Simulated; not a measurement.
The crystal is CaTiO3 (Perovskite).

```xyz
20
Lattice="5.4400 0.0000 0.0000 0.0000 7.6390 0.0000 0.0000 0.0000 5.3800" Properties=species:S:1:pos:R:3 pbc="T T T"
Ca    0.1937    1.9098    0.0349
Ca    5.2463    5.7293    5.3451
Ca    2.5263    5.7293    2.7249
Ca    2.9137    1.9098    2.6551
Ti    2.7200    0.0000    0.0000
Ti    2.7200    3.8195    0.0000
Ti    0.0000    0.0000    2.6900
Ti    0.0000    3.8195    2.6900
O     5.3524    1.9098    3.0725
O     0.0876    5.7293    2.3075
O     2.8076    5.7293    0.3825
O     2.6324    1.9098    4.9975
O     1.5711    0.2849    1.5586
O     3.8689    4.1044    3.8214
O     1.1489    7.3541    4.2486
O     4.2911    3.5346    1.1314
O     3.8689    7.3541    3.8214
O     1.5711    3.5346    1.5586
O     4.2911    0.2849    1.1314
O     1.1489    4.1044    4.2486
```

The cell and positions come from the Crystallography Open Database and are kept as given unless a step says otherwise. PAW set soft_2, made with PBE.

Gaps computed with an electronic-structure code without a self-energy: LDA 2.34 eV and HSE06 3.91 eV.

What gap should G0W0 on LDA give (4×2×4 mesh, 932 empty bands, screening to 150 eV, default PAW files)?

About 4.06 eV: on its mesh the run moves the gap from 2.33 eV by +1.72 eV. Among the scalar-relativistic levels given, HSE06 is nearest (−0.15 eV). Bands and cutoff are finite, so the gap is not at the basis limit. The miss can reach some tenths of an eV and take either sign; the mesh is an error of its own. The 4×2×4 mesh is coarse for this cell (its supercell is 15 Å along the shortest edge). The RPA ε∞ on it, from the LDA start, is 6.22, 6.33 and 6.47; such meshes misread the long-range screening, most where the gap is narrow.

What the underlying runs cost (CaTiO3, 20 atoms, cutoff 420 eV), all on 1 × NVIDIA GB200 (shared by up to 2 runs) with 24 threads of Arm Neoverse V2, shared host:

| run | level | k-mesh | empty bands | screening cutoff | frequencies | wall time |
| --- | --- | --- | --- | --- | --- | --- |
| SCF and bands | LDA | 4×4×4 | – | – | – | 1.9 s |
| G0W0 | LDA | 4×2×4 | 932 | 150 eV | contour deformation | 46 s |
| SCF and bands | HSE06 | 4×2×4 | – | – | – | 15 s |

[Paths, hosts, dates, memory and timing lines, banners, echoed tables and standing remarks are left out of the program output.]

[Logs are printed without paths, hosts, clocks, repeated set-up lines and the standing remarks that a program may print on its own settings, such as how far it seeks lower states.]

[Runs of the session that timed out or met a known fault of the program may be left out.]

[Cells called generated may have been cut or substituted from an entry of the Crystallography Open Database or the Materials Project.]

[Hosts, paths, dates, database ids (printed as entryN), source tags and the programs' standing remarks are cut or masked in the printed files.]
